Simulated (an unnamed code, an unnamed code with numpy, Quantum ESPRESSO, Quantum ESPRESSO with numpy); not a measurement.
**Quantum ESPRESSO and the unnamed code on the carriers of CaC2**

Aim: do two plane-wave programs agree on the gap, masses and deformation potentials of CaC2?

Method: DFT LDA, scalar-relativistic, plane waves, PseudoDojo norm-conserving pseudopotentials, in Quantum ESPRESSO 7.5 and the unnamed code.

Report form: the programs' logs are mostly left out.

### 1. The starting structure

Symmetry: R-3m, No. 166, trigonal system. The conventional cell has a = 3.769 Å, b = 3.769 Å, c = 11.566 Å, α = 90.00°, β = 90.00°, γ = 120.00°. Nearest to Ca lie 6 C at 2.54 Å. C has 1 C at 1.25 Å and 3 Ca at 2.54 Å nearest. Farther neighbours are not listed.

### 2. Ground state, Quantum ESPRESSO

The self-consistent density of the unstrained cell, on which its band runs build.

Contents of scf.in:

```
&control
   calculation = 'scf'
   prefix = 'x'
   outdir = './tmp'
   pseudo_dir = './pseudo'
   tprnfor = .true.
   tstress = .true.
/
&system
   ibrav = 0
   nat = 3
   ntyp = 2
   ecutwfc = 82.0
   occupations = 'fixed'
   nbnd = 11
/
&electrons
   conv_thr = 1.0d-12
   mixing_beta = 0.7
   electron_maxstep = 100
/
ATOMIC_SPECIES
 Ca     40.0780  Ca.upf
 C      12.0110  C.upf
CELL_PARAMETERS angstrom
     1.884351770    1.087931001    3.855343694
    -1.884351770    1.087931001    3.855343694
     0.000000000   -2.175862003    3.855343694
ATOMIC_POSITIONS crystal
 Ca     0.000000000   0.000000000   0.000000000
 C      0.553925699   0.553925699   0.553925699
 C      0.446074301   0.446074301   0.446074301
K_POINTS automatic
 6 6 6 0 0 0
```

The run is started by

```console
OMP_NUM_THREADS=1 mpirun -n 4 pw.x -nk 4 -in scf.in > scf.out
```

Hardware: 4 MPI ranks of Arm Neoverse V1, shared host.

Numbers from this step:

```yaml
free_energy: -1380.2763 eV
energy_per_atom: -460.0921 eV
volume_per_atom: 15.81 Å³
pressure: -0.04100 GPa
gap_on_the_ground_state_mesh: 2.393 eV
```

At this level the gap is 2.39 eV on the k-mesh of the self-consistent run, which can miss the band edges.

### 3. Bands over the whole zone, Quantum ESPRESSO

A mesh of 12×12×12 points at fixed density shows where the extrema lie and feeds the interpolation.

nscf.in, as its differences from scf.in of step 2:

```diff
@@ -1,3 +1,4 @@
 &control
-   calculation = 'scf'
+  verbosity = 'high'
+   calculation = 'nscf'
    prefix = 'x'
@@ -5,6 +6,5 @@
    pseudo_dir = './pseudo'
-   tprnfor = .true.
-   tstress = .true.
 /
 &system
+  nbnd = 18
    ibrav = 0
@@ -14,5 +14,6 @@
    occupations = 'fixed'
-   nbnd = 11
 /
 &electrons
+  diago_full_acc = .true.
+  diago_thr_init = 1.0d-9
    conv_thr = 1.0d-12
@@ -33,2 +34,2 @@
 K_POINTS automatic
- 6 6 6 0 0 0
+ 12 12 12 0 0 0
```

The run is started by

```console
OMP_NUM_THREADS=1 mpirun -n 4 pw.x -nk 4 -in nscf.in > nscf.out
```

Numbers from this step:

```yaml
gap_on_the_band_mesh: 2.393 eV
```

### 4. Effective masses, Quantum ESPRESSO

Central differences along 13 directions give the curvature at each extremum. Two step lengths are used, which the caption names.

bands.in, as its differences from nscf.in of step 3:

```diff
@@ -2,3 +2,3 @@
   verbosity = 'high'
-   calculation = 'nscf'
+   calculation = 'bands'
    prefix = 'x'
@@ -33,3 +33,12 @@
  C      0.446074301   0.446074301   0.446074301
-K_POINTS automatic
- 12 12 12 0 0 0
+K_POINTS crystal
+ 159
+   0.000000000 -0.500000000 -0.500000000 1
+   0.011996156 -0.511996156 -0.500000000 1
+   0.006925984 -0.493074016 -0.513851968 1
+   0.024543880 -0.475456120 -0.475456120 1
+   0.013379973 -0.503585153 -0.509794820 1
+   0.003585153 -0.513379973 -0.490205180 1
+   0.025837707 -0.491127419 -0.482644856 1
+  -0.008872581 -0.525837707 -0.517355144 1
+      [... 151 more points cut here ...]
```

The run is started by

```console
OMP_NUM_THREADS=1 mpirun -n 4 pw.x -nk 4 -in bands.in > bands.out
```

Hardware: 4 MPI ranks.

Numbers from this step:

```
gap                             : 2.393 eV
least direct gap at the extrema : 3.788 eV
```

Principal masses from central differences at 0.008 and 0.03 1/Å; none where several bands meet, where no mass tensor could be fitted or where the gap at the point is too small for a parabola; 0.04 and 0.08 1/Å away from Γ, extrapolated to zero step, since the plane-wave count jumps with k. Band extrema:

| band | point | k1 | k2 | k3 | valleys in the zone | degeneracy | E - E_VBM (eV) | direct gap there (eV) | m1 (m_e) | m2 (m_e) | m3 (m_e) | DOS mass of one valley (m_e) | conductivity mass (m_e) | non-parabolicity (1/eV) |
| --- | --- | --- | --- | --- | --- | --- | --- | --- | --- | --- | --- | --- | --- | --- |
| conduction | F | 0 | -0.5 | 0.5 | 3 | 1 | 2.393 | 3.837 | 0.623 | 0.802 | 1.11 | 0.822 | 0.8 | - |
| conduction | Γ | 0 | 0 | 0 | 1 | 2 | 2.881 | 3.788 | - | - | - | - | - | - |
| valence | T | 0.5 | 0.5 | -0.5 | 1 | 1 | 0 | 5.716 | 0.583 | 1.47 | 1.47 | 1.08 | 0.974 | - |

Cartesian directions of the cell. Directional masses, by row:

| band | point | branch from the edge | offset from the edge (eV) | m along 100 (m_e) | m along 010 (m_e) | m along 001 (m_e) | m along 110 (m_e) | m along 101 (m_e) | m along 011 (m_e) | m along 111 (m_e) |
| --- | --- | --- | --- | --- | --- | --- | --- | --- | --- | --- |
| conduction | F | 1 | 0 | 0.671 | 0.753 | 1.07 | 0.645 | 0.747 | 0.831 | 0.676 |
| conduction | Γ | 1 | 0 | 1.32 | 1.32 | 0.416 | 1.32 | 0.763 | 0.781 | 0.914 |
| conduction | Γ | 2 | 0 | 1.14 | 1.14 | 0.416 | 1.14 | 0.523 | 0.515 | 0.626 |
| valence | T | 1 | 0 | 1.47 | 1.47 | 0.584 | 1.47 | 0.834 | 0.833 | 0.974 |

The refined gap is 2.393 eV, within a few meV of the value on the ground-state mesh.

### 5. Transport from the interpolated bands, Quantum ESPRESSO

The bands are interpolated by star functions and summed on a fine mesh. With rigid bands and one relaxation time τ, the Seebeck coefficient is free of τ and the conductivities scale with it.

This step: DFT LDA, scalar-relativistic, plane waves, PseudoDojo norm-conserving pseudopotentials (Quantum ESPRESSO with numpy post-processing).

Numbers from this step:

| Item | Value |
| --- | --- |
| hole density-of-states mass at 300 K | 1.12 m_e, all valleys |
| electron density-of-states mass at 300 K | 1.7 m_e, all valleys; rough where light |
| gap used | 2.393 eV |

Mean of the diagonal. Seebeck coefficient against n-type doping:

| n-type doping (cm^-3) | 300 K (μV/K) | 600 K (μV/K) | 900 K (μV/K) |
| --- | --- | --- | --- |
| 1.0e17 | -761 | -854 | -909 |
| 1.0e18 | -563 | -655 | -710 |
| 3.0e18 | -468 | -561 | -616 |
| 1.0e19 | -366 | -458 | -512 |
| 3.0e19 | -274 | -364 | -418 |
| 1.0e20 | -180 | -264 | -316 |
| 3.0e20 | -107 | -178 | -227 |
| 1.0e21 | -53.1 | -100 | -140 |

Mean of the diagonal. The Seebeck coefficient by p-type doping:

| p-type doping (cm^-3) | 300 K (μV/K) | 600 K (μV/K) | 900 K (μV/K) |
| --- | --- | --- | --- |
| 1.0e17 | 703 | 791 | 844 |
| 1.0e18 | 505 | 593 | 646 |
| 3.0e18 | 411 | 498 | 552 |
| 1.0e19 | 309 | 395 | 448 |
| 3.0e19 | 218 | 302 | 355 |
| 1.0e20 | 129 | 205 | 255 |
| 3.0e20 | 69.4 | 127 | 170 |
| 1.0e21 | 34 | 66.3 | 95.5 |

Settings: bands on 12×12×12 points, 1093 star functions (5 a point), sums on 72×72×72; no shift of the gap.

The thermal density-of-states mass of electrons, 1.7 mₑ, agrees with 1.7 mₑ from the curvature and the valley count.

### 6. Deformation potentials, Quantum ESPRESSO

Levels of different cells share no zero. Differences between bands need none; single edges are taken against the potential at the nuclei and a deep semicore band.

Numbers from this step:

- modulus for uniform scaling (Voigt): 66.8 GPa
- conduction volume potential: 4.811 eV, from the deepest semicore band
- valence volume potential: 2.809 eV, from the deepest semicore band
- longitudinal constants: 115.6, 115.6, 114.6 GPa, along x, y and z of the run's Cartesian frame, ions relaxed
- effective acoustic potentials: 4.71, 3.53 eV, electrons and holes, as the scattering model takes them: the volume part, with a shear part where a uniaxial potential or b and d were obtained; below cubic symmetry the r.m.s. over the strain directions that were run, each counted once
- bulk modulus: 66.8 GPa
- volume deformation potential of the gap: 2.002 eV, dE_gap/dlnV
- pressure coefficient of the gap: -29.5 meV/GPa

Central differences at +-0.01; hydro per unit volume strain; mean over a degenerate set; potential at the nuclei: smooth potential under a Gaussian of 0.2 Å, mean over atoms; neither reference gives absolute potentials. Deformation, by row:

| strain | band | point | kx (Å⁻¹) | ky (Å⁻¹) | kz (Å⁻¹) | dE/d(strain), from the electrostatic potential at the nuclei (eV) | the same from the deepest semicore band (eV) | lowest branch less the mean (eV) | highest branch less the mean (eV) |
| --- | --- | --- | --- | --- | --- | --- | --- | --- | --- |
| hydro | conduction | F | -0.834 | -0.481 | 0.543 | 2.533 | 4.811 | - | - |
| hydro | conduction | Γ | 0 | 0 | 0 | 3.169 | 5.446 | 0 | 0 |
| hydro | valence | T | 0 | 0 | -0.815 | 0.531 | 2.809 | - | - |
| xx | conduction | F | -0.834 | -0.481 | 0.543 | 3.847 | 6.043 | - | - |
| xx | conduction | F | 0 | 0.963 | 0.543 | 5.097 | 7.293 | - | - |
| xx | conduction | Γ | 0 | 0 | 0 | 2.072 | 4.268 | -2.626 | 2.626 |
| xx | valence | T | 0 | 0 | -0.815 | 2.631 | 4.827 | - | - |
| zz | conduction | F | -0.834 | -0.481 | 0.543 | -0.927 | 1.51 | - | - |
| zz | conduction | Γ | 0 | 0 | 0 | 5.345 | 7.781 | 0 | 0 |
| zz | valence | T | 0 | 0 | -0.815 | -3.681 | -1.244 | - | - |

One per cent more volume, by uniform scaling, moves the gap of 2.39 eV by +20 meV.

### 7. Zone-centre phonons and dielectric response, Quantum ESPRESSO

The response to fields and displacements at Γ gives ε∞, the Born charges and the optical modes.

This step: DFT LDA, scalar-relativistic, plane waves, PseudoDojo norm-conserving pseudopotentials (Quantum ESPRESSO 7.5).

Contents of ph.in:

```
phonons
&inputph
   prefix = 'x'
   outdir = './tmp'
   fildyn = 'g.dyn'
   tr2_ph = 1.0d-16
   epsil = .true.
/
0.000000000 0.000000000 0.000000000
```

scf.in is that of step 2.

The run is started by

```console
OMP_NUM_THREADS=1 mpirun -n 4 ph.x -nk 4 -in ph.in > ph.out
```

ε∞:

```
3.60 0.00 0.00
0.00 3.60 0.00
0.00 0.00 4.84
```

Born charge (rows field, columns displacement), before the sum rule (e), principal values of the symmetric part by kind of site:

| atom | atoms with these values | low | middle | high | mean |
| --- | --- | --- | --- | --- | --- |
| Ca1 | 1 | 2.32 | 2.32 | 2.45 | 2.36 |
| C2 | 2 | -1.22 | -1.16 | -1.16 | -1.18 |

In full for Ca1:

```
2.32 0.00 0.00
0.00 2.32 0.00
0.00 0.00 2.45
```

Normalised displacements of the dynamical-matrix file; no sum rule. The modes at Γ (shares of kinetic energy by element, %):

| mode | frequency (cm⁻¹) | symmetry | Ca % | C % |
| --- | --- | --- | --- | --- |
| 1 | -2.4 | E_u L_3' I | 63 | 37 |
| 2 | -2.4 | E_u L_3' I | 63 | 37 |
| 3 | 3.5 | A_2u L_2' I | 63 | 37 |
| 4 | 243.3 | A_2u L_2' I | 37 | 63 |
| 5 | 267.7 | E_g L_3 R | 0 | 100 |
| 6 | 267.7 | E_g L_3 R | 0 | 100 |
| 7 | 291.1 | E_u L_3' I | 37 | 63 |
| 8 | 291.1 | E_u L_3' I | 37 | 63 |
| 9 | 1927.8 | A_1g L_1 R | 0 | 100 |

Displacements in mode 4 (243.3 cm⁻¹), the largest set to 1:
```
Ca1  0.00  0.00 -0.60
C2   0.00  0.00  1.00
C3   0.00  0.00  1.00
```

Displacements in mode 9 (1927.8 cm⁻¹), the largest set to 1:
```
Ca1  0.00  0.00  0.00
C2   0.00  0.00 -1.00
C3   0.00  0.00  1.00
```

The principal values of the ε∞ are 3.60, 3.60 and 4.84. Mean Born charge (rows field, columns displacement), before the sum rule: Ca1 2.36, C2 -1.18 e.

### 8. Modes, infrared intensities and the static constant, Quantum ESPRESSO

The dynamical matrix is diagonalised with the sum rule, and the modes' dipoles give the ionic part of the static constant.

Contents of dynmat.in:

```
&input
   fildyn = 'g.dyn'
   asr = 'simple'
   fileig = 'dynmat.eig'
   lperm = .true.
/
```

The run is started by

```console
dynmat.x -in dynmat.in > dynmat.out
```

Hardware: 1 thread.

Unit eigenvectors of the mass-weighted matrix after the sum rule; no LO-TO term. The modes at Γ (shares of kinetic energy by element, %):

| mode | frequency (cm⁻¹) | symmetry | Ca % | C % |
| --- | --- | --- | --- | --- |
| 1 | 0.0 | E_u L_3' I | 63 | 37 |
| 2 | 0.0 | E_u L_3' I | 63 | 37 |
| 3 | 0.0 | A_2u L_2' I | 63 | 37 |
| 4 | 243.3 | A_2u L_2' I | 37 | 63 |
| 5 | 267.7 | E_g L_3 R | 0 | 100 |
| 6 | 267.7 | E_g L_3 R | 0 | 100 |
| 7 | 291.1 | E_u L_3' I | 37 | 63 |
| 8 | 291.1 | E_u L_3' I | 37 | 63 |
| 9 | 1927.8 | A_1g L_1 R | 0 | 100 |

Each mode apart, no LO-TO term. Lines of the infrared spectrum (strongest = 100):

| position (cm⁻¹) | lines merged | label | IR intensity, relative |
| --- | --- | --- | --- |
| 243 | 1 | A_2u L_2' I | 56 |
| 268 | 2 | E_g L_3 R | 0.0 |
| 291 | 2 | E_u L_3' I | 100 |
| 1928 | 1 | A_1g L_1 R | 0.0 |

ε₀ (ions relaxed, fixed cell):

```
 7.97  0.00  0.00
 0.00  7.97  0.00
 0.00  0.00 11.84
```

The highest mode in this list at Γ, 1927.8 cm⁻¹, is mostly motion of C (100 % of the kinetic energy). The strongest infrared line lies at 291 cm⁻¹ (E_u L_3' I), followed by 243 (A_2u L_2' I).

### 9. Bands over the whole zone, the unnamed code

This step: DFT LDA, scalar-relativistic, plane waves, PseudoDojo norm-conserving pseudopotentials (unnamed code).

Contents of input.yaml:

```yaml
crystal:
  lattice:
    - [1.8843517697, 1.0879310013, 3.855343694]
    - [-1.8843517697, 1.0879310013, 3.855343694]
    - [0.0, -2.1758620032, 3.8553436939]
  atoms:
    - { symbol: Ca, position: [0.0, 0.0, 0.0] }
    - { symbol: C, position: [0.553925699, 0.553925699, 0.553925699] }
    - { symbol: C, position: [0.446074301, 0.446074301, 0.446074301] }
kpoints:
  mp_grid: { grid: [9, 9, 9] }
  band_path:
    path:
      - [[0.0, 0.0, 0.0], [0.5, 0.5, 0.5], [0.78024669, 0.21975331, 0.5]]
      - [[0.5, -0.21975331, 0.21975331], [0.5, 0.0, 0.0], [0.0, 0.0, 0.0], [0.35987665, -0.35987665, 0.0]]
      - [[0.64012335, 0.0, 0.35987665], [0.5, 0.0, 0.5], [0.0, 0.0, 0.0]]
    npoints: 8
hamiltonian:
  xc: lda
  pseudopotentials: { kind: nc, accuracy: standard }
scf:
  occupations: { method: gaussian, width: 0.01 }
  n_extra_bands: 9
output:
  eigenvalues: true
  boltztrap: { nscf_kmesh: [12, 12, 12] }
basis:
  ecutwfc: 1115.67
checkpoint:
  read: start.run
  write: ck
  compress: false
  write_wavefunctions: false
  write_every: 100000
```

The run is started by

```console
dft run input.yaml --threads 4 --pin off --max-ram 9216MiB --backend cpu --events-out ev --progress --plain --runs-dir out
```

Elapsed: 9.4 s, on 4 threads; peak memory 0.57 GiB; 37 s of CPU time.

This step gave:

| Quantity | Value |
| --- | --- |
| free energy | -1380.2762 eV |
| gap on the ground-state mesh | 2.517 eV |
| direct gap on the ground-state mesh | 3.788 eV |

The electronic bands at the labelled points (eV, zero at the Fermi level of the run; v1 is the highest filled band, c1 the lowest empty one):

| point | v4 | v3 | v2 | v1 | c1 | c2 | c3 | c4 |
| --- | --- | --- | --- | --- | --- | --- | --- | --- |
| Γ | -4.26 | -3.93 | -2.11 | -2.11 | 1.68 | 1.68 | 2.99 | 4.35 |
| halfway | -5.84 | -2.57 | -2.57 | -2.16 | 2.94 | 2.94 | 3.37 | 4.72 |
| T | -6.56 | -2.92 | -2.92 | -1.21 | 4.51 | 4.62 | 4.82 | 4.82 |
| halfway | -5.94 | -3.37 | -2.94 | -1.67 | 3.19 | 3.36 | 4.44 | 5.12 |
| H2 | -4.98 | -3.61 | -3.49 | -2.30 | 1.94 | 2.89 | 4.47 | 5.37 |
| jump to H0 | -4.98 | -3.61 | -3.49 | -2.30 | 1.94 | 2.89 | 4.47 | 5.37 |
| halfway | -5.03 | -4.09 | -3.27 | -2.44 | 2.67 | 3.32 | 4.74 | 5.08 |
| L | -5.28 | -4.28 | -2.96 | -2.46 | 3.73 | 3.88 | 3.94 | 5.20 |
| halfway | -4.83 | -3.85 | -2.62 | -2.58 | 2.33 | 2.55 | 3.95 | 4.59 |
| Γ | -4.26 | -3.93 | -2.11 | -2.11 | 1.68 | 1.68 | 2.99 | 4.35 |
| halfway | -4.59 | -4.24 | -2.70 | -2.61 | 2.23 | 2.46 | 4.08 | 5.09 |
| S0 | -4.91 | -3.64 | -3.49 | -2.47 | 1.93 | 3.02 | 4.59 | 5.39 |
| jump to S2 | -4.91 | -3.64 | -3.49 | -2.47 | 1.93 | 3.02 | 4.59 | 5.39 |
| halfway | -4.90 | -3.53 | -2.99 | -2.64 | 1.42 | 2.83 | 3.91 | 5.67 |
| F | -4.91 | -3.51 | -2.73 | -2.65 | 1.19 | 2.67 | 3.57 | 5.95 |
| halfway | -5.10 | -3.30 | -2.79 | -2.45 | 1.98 | 2.34 | 3.70 | 5.17 |
| Γ | -4.26 | -3.93 | -2.11 | -2.11 | 1.68 | 1.68 | 2.99 | 4.35 |

On this path the gap is indirect, 2.39 eV, with the valence top at T and the conduction bottom at F. The least direct gap is 3.79 eV.

### 10. Effective masses, the unnamed code

input.yaml, the sections that differ from step 9:

```yaml
kpoints:
  mp_grid: { grid: [9, 9, 9] }
output:
  eigenvalues: true
  eigenstates:
    kpoints:
      - [0.0, -0.5, -0.5]
      - [0.002399231, -0.502399231, -0.5]
      - [0.001385197, -0.498614803, -0.502770394]
      - [0.004908776, -0.495091224, -0.495091224]
      - [0.002675995, -0.500717031, -0.501958964]
      - [0.000717031, -0.502675995, -0.498041036]
      - [0.005167541, -0.498225484, -0.496528971]
      - [-0.001774516, -0.505167541, -0.503471029]
      [... 151 more points cut here ...]
# crystal, hamiltonian, scf, basis, checkpoint: as in step 9
```

The job ended after 8 s (4 threads; peak memory 0.53 GiB; 31 s of CPU time).

Principal masses from central differences at 0.008 and 0.03 1/Å; none where several bands meet, where no mass tensor could be fitted or where the gap at the point is too small for a parabola. Band extrema:

| band | point | k1 | k2 | k3 | valleys in the zone | degeneracy | E - E_VBM (eV) | direct gap there (eV) | m1 (m_e) | m2 (m_e) | m3 (m_e) | DOS mass of one valley (m_e) | conductivity mass (m_e) | non-parabolicity (1/eV) |
| --- | --- | --- | --- | --- | --- | --- | --- | --- | --- | --- | --- | --- | --- | --- |
| conduction | F | 0 | -0.5 | -0.5 | 3 | 1 | 2.393 | 3.837 | 0.624 | 0.803 | 1.11 | 0.823 | 0.801 | - |
| conduction | Γ | 0 | 0 | 0 | 1 | 2 | 2.881 | 3.788 | - | - | - | - | - | - |
| valence | T | -0.5 | -0.5 | -0.5 | 1 | 1 | 0 | 5.716 | 0.587 | 1.47 | 1.47 | 1.08 | 0.979 | - |

Cartesian directions of the cell. Directional masses, by row:

| band | point | branch from the edge | offset from the edge (eV) | m along 100 (m_e) | m along 010 (m_e) | m along 001 (m_e) | m along 110 (m_e) | m along 101 (m_e) | m along 011 (m_e) | m along 111 (m_e) |
| --- | --- | --- | --- | --- | --- | --- | --- | --- | --- | --- |
| conduction | F | 1 | 0 | 0.671 | 0.754 | 1.07 | 0.646 | 0.747 | 0.831 | 0.676 |
| conduction | Γ | 1 | 0 | 1.32 | 1.32 | 0.416 | 1.32 | 0.763 | 0.781 | 0.914 |
| conduction | Γ | 2 | 0 | 1.14 | 1.14 | 0.416 | 1.14 | 0.523 | 0.515 | 0.626 |
| valence | T | 1 | 0 | 1.48 | 1.48 | 0.59 | 1.48 | 0.837 | 0.837 | 0.977 |

The refined gap is 2.393 eV, 124 meV under the value on the ground-state mesh, which misses an extremum.

### 11. Transport from the interpolated bands, the unnamed code

This step: DFT LDA, scalar-relativistic, plane waves, PseudoDojo norm-conserving pseudopotentials (unnamed code with numpy post-processing).

[end of part 1 of 2]

[Launcher and loader lines and one remark on files are left out of these logs.]

[Logs are printed without paths, hosts, clocks, repeated set-up lines and the standing remarks that a program may print on its own settings, such as how far it seeks lower states.]

[Hosts, paths, dates, database ids (printed as entryN), source tags and the programs' standing remarks are cut or masked in the printed files.]
